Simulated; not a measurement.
# Angle-resolved view of trilayer SnO, part 4 of 4

Aim: the bands that angle-resolved photoemission would see on trilayer SnO, and the vacuum level.

DFT, PBEsol, plane-wave PAW, default files, scalar-relativistic (the session's first sound run).

So far, gap on the k-mesh (eV): step 2 (relaxation, PBEsol) 0.501; step 3 (layer-resolved bands, DOS and potential, PBEsol) 0.494; step 4 (with spin–orbit coupling, PBEsol spin-orbit) 0.487.

### Step 5. Other settings (continued)

Level of this step: DFT, PBEsol, plane-wave PAW, default files, scalar-relativistic; changed: scf.occupations.method = "tetrahedron", hamiltonian.dispersion = "d4", crystal.symmetry = {"detect": false}.

The DOS has structure finer than the step of the table below, so its rows give means over 1 eV, whole bins alone (the curve runs from -23.5 to 4.78 eV). Peaks (eV: height): total -21.1: 155; O 2p -4.9: 6.25, -3.3: 5.92, -2.8: 7.15, -1.2: 3.65; Sn 5s -8.0: 3.39, -1.3: 2.63, 3.7: 0.927; Sn 5p 2.5: 4.82, 3.1: 4.92, 4.0: 4.50, 4.7: 4.35; O 2s -21.5: 3.19, -17.9: 6.27.

The DOS by E, zero at the valence-band maximum; means over each step; values in states/eV/cell:

```csv
E (eV),total,O 2p,Sn 5s,Sn 5p,O 2s,Sn 4d
-23,0,0,0,0,0,0
-22,4.51,0.00205,0.00881,0.0577,0.481,3.96
-21,55.5,0.181,0.0384,0.130,0.708,54.4
-20,0.379,6.8e-4,0.0557,0.0525,0.250,0.0195
-19,3.49,0.0185,0.297,0.526,2.28,0.360
-18,6.55,0.0227,0.120,0.765,4.80,0.824
-17,1.58,0.00237,0.00322,0.0560,1.32,0.193
-16,0,0,0,0,0,0
-15,0,0,0,0,0,0
-14,0,0,0,0,0,0
-13,0,0,0,0,0,0
-12,0,0,0,0,0,0
-11,0,0,0,0,0,0
-10,0,0,0,0,0,0
-9,1.15,0.529,0.529,0.0808,0.00580,0.00377
-8,5.89,2.71,2.78,0.247,0.126,0.0169
-7,3.19,1.41,1.37,0.189,0.198,0.00745
-6,5.43,3.35,0.663,1.21,0.138,0.0299
-5,7.73,5.56,0.388,1.56,0.126,0.0369
-4,6.16,5.02,0.101,0.855,0.0895,0.0347
-3,7.33,6.01,0.278,0.860,0.0715,0.0342
-2,5.96,2.96,1.45,1.46,0.0345,0.0133
-1,4.37,1.72,1.32,1.26,0.0150,0.00491
0,0.812,0.322,0.339,0.111,0.00842,0.00137
1,0.486,0.0445,0.0251,0.334,0.0529,8.3e-4
2,4.33,0.538,0.314,2.84,0.376,0.00514
3,6.52,1.02,0.692,4.05,0.328,0.00753
4,6.11,1.01,0.525,3.76,0.165,0.00587
```

Simulated valence spectra by photon energy, shown to 13 eV, since a deeper line would dwarf them at some energies; the 100 % can be that line's tail at the edge; this run's widths, added to any smearing of the DOS itself: Gaussian 0.2 eV, Lorentzian 0.1 eV. The intensity by binding energy, zero at the valence-band maximum; values in % of the maximum within 13 eV:

```csv
binding energy (eV),21.2 eV,100 eV,1253.6 eV,1486.7 eV,5414.7 eV
-1.0,0.488,0.509,0.923,0.881,0.611
-0.5,0.835,0.858,1.57,1.52,1.23
0.0,6.36,6.62,14.0,14.0,14.2
0.5,13.4,13.4,27.0,27.0,26.2
1.0,25.5,23.6,42.8,42.8,39.6
1.5,45.4,41.5,88.4,88.6,83.1
2.0,45.2,41.3,75.1,74.8,68.3
2.5,88.8,88.3,50.5,47.4,33.7
3.0,90.0,90.1,39.0,35.3,19.7
3.5,86.0,85.2,38.9,35.2,18.2
4.0,77.6,77.6,34.8,31.2,15.1
4.5,82.4,81.2,43.4,39.8,22.2
5.0,94.2,91.5,59.5,55.6,34.6
5.5,84.3,81.0,60.1,56.6,36.7
6.0,57.6,56.8,56.5,54.1,39.3
6.5,22.5,25.1,41.3,40.2,33.5
7.0,18.5,23.6,45.1,44.2,39.9
7.5,34.1,42.0,78.2,77.4,75.0
8.0,43.7,52.4,99.2,98.8,99.0
8.5,34.2,38.5,72.1,72.1,73.1
9.0,3.90,4.34,9.05,8.94,8.35
9.5,0.841,1.05,2.62,2.49,1.67
10.0,0.493,0.675,2.04,1.89,0.999
10.5,0.346,0.525,1.89,1.73,0.755
11.0,0.263,0.451,1.89,1.72,0.645
11.5,-,0.413,1.97,1.78,0.597
12.0,-,0.397,2.12,1.90,0.584
12.5,-,0.398,2.32,2.08,0.596
```

Maxima picked by a test of local sharpness, so broad peaks and shoulders can be missing; peaks within 0.45 eV of a curve's cut are left out. Valence peaks, by row, the first 40 of 45 rows:

```csv
photon energy (eV),binding energy (eV),height (% of the maximum within 13 eV),main shell,its share (%)
21.2,8.05,43.99,O 2p,96.48
21.2,4.95,95.01,O 2p,90.61
21.2,3.35,87.28,O 2p,94.34
21.2,2.8,100,O 2p,94.98
21.2,1.3,56.44,O 2p,78.15
100,21.1,1327,Sn 4d,98.92
100,18,105.2,O 2s,86.84
100,8,52.81,O 2p,83.5
100,6.75,25.67,O 2p,76.79
100,4.95,92.43,O 2p,95.61
100,3.3,87.38,O 2p,97
100,2.8,100,O 2p,97.46
100,1.3,51.77,O 2p,88.62
1254,21.1,15206,Sn 4d,99.82
1254,18,426,O 2s,60.92
1254,8,100,Sn 5s,80.23
1254,7.5,78.76,Sn 5s,75.92
1254,6.75,47.8,Sn 5s,62.35
1254,5.75,63.58,Sn 5p,36.32
1254,5.1,60.16,Sn 5p,40.29
1254,3.95,34.96,Sn 5p,33.52
1254,3.4,39.55,Sn 5p,34.82
1254,2,75.78,Sn 5s,56.25
1254,1.35,99.89,Sn 5s,58.79
1487,21.1,13500,Sn 4d,99.82
1487,18,380.6,O 2s,60.6
1487,8,99.67,Sn 5s,82.79
1487,7.5,77.95,Sn 5s,78.89
1487,6.75,46.71,Sn 5s,65.58
1487,5.75,60.37,Sn 5p,38.76
1487,5.1,56.38,Sn 5p,43.57
1487,4,31.34,Sn 5p,38.28
1487,3.4,35.77,Sn 5p,39.04
1487,2,75.6,Sn 5s,58.01
1487,1.35,100,Sn 5s,60.31
5415,21.1,2807,Sn 4d,99.64
5415,18,119.2,O 2s,65.53
5415,8.05,100,Sn 5s,94.17
5415,6.8,41.27,Sn 5s,85.44
5415,5.8,41.68,Sn 5s,51.85
```

Spectra as before, but with a recipe of its own (widths, and in some runs the light), which changes peak heights and what is resolved: Gaussian 0.2 eV, Lorentzian 0.1 eV plus 0 times the binding energy, linear light, analyser at 10°, emission 0° from the normal, Fermi edge at 20 K; some photon energies differ too.

The two runs compared:

```csv
quantity,this run,base run,difference
upper vacuum level less the lowest empty level (Kohn–Sham affinity) (eV),3.996,3.9959,1.0e-4
gap on the k-mesh (eV),0.49403,0.49411,-7.9e-5
```

The ionisation potential, upper vacuum level less the lowest empty level (Kohn–Sham affinity) and gap on the k-mesh move by 0.00 eV at most against the base run, so this change doesn't matter for them.

### Step 6. Results

```yaml
ionisation_potential: 4.49 eV
electron_affinity_kohn_sham: 4.00 eV
```

What this shows: The valence top of trilayer SnO lies 4.49 eV below the vacuum and the lowest empty level 4.00 eV without spin–orbit coupling (4.49 and 4.01 eV with it). The gap on the path is indirect, from a point between M and Γ to M; with spin–orbit coupling it is indirect, from a point between M and Γ to M, 0.49 eV. At 21.2 eV the valence spectrum has its highest listed peaks within 10.8 eV at 1.3 eV (O 2p), 2.8 eV (O 2p), 4.9 eV (O 2p) and 8.0 eV (O 2p). At 1486.7 eV the valence spectrum has its highest listed peaks within 13 eV at 1.4 eV (Sn 5s), 5.7 eV (mixed, Sn 5p leading) and 8.0 eV (Sn 5s), and the deeper Sn 4d line at 21.1 eV is higher still (without the spin–orbit splitting that a measurement shows). The shell named is the one with most of the intensity, cross sections included, not always the one with most states there. In the main run, from 1486.7 eV towards hard X-rays the Sn 5s share grows by 25 points, as its cross section falls more slowly with photon energy than those of the shells it gains on. With spin-orbit coupling on, the ionisation potential stays within 0.02 eV. The structure comes from a computed Materials Project entry, not from a measurement. The in-plane lattice is the parent's, not this functional's own, and band edges are sensitive to such strain. Semilocal functionals put filled localised shells such as Sn 4d too near the top of the filled states. The affinity uses the Kohn–Sham gap, which is too small, so the true affinity is lower and the true ionisation potential usually higher.

Measured cost of this study's runs, whether or not they are used above (SnO, 12 atoms, cutoff 420 eV), all on 4 threads of Arm Neoverse V1, shared host:

| run | level | k-mesh | wall time |
| --- | --- | --- | --- |
| relaxation of atoms | PBEsol+D3(BJ) | 8×8×1 | 84 s |
| SCF, states at listed k-points and DOS | PBEsol | 10×10×1 | 72 s |
| SCF and bands | PBEsol, spin-orbit | 10×10×1 | 18 min |
| SCF and DOS (altered settings) | PBEsol+D4 | 10×10×1 | 50 s |

[Logs are printed without paths, hosts, clocks, repeated set-up lines and the standing remarks that a program may print on its own settings, such as how far it seeks lower states.]

[Hosts, paths, dates, database ids (printed as entryN), source tags and the programs' standing remarks are cut or masked in the printed files.]

[Maps of the electrostatic potential energy from the program leave out the sawtooth potential of an applied field or a dipole correction, so their vacuum need not be flat; work functions include it.]
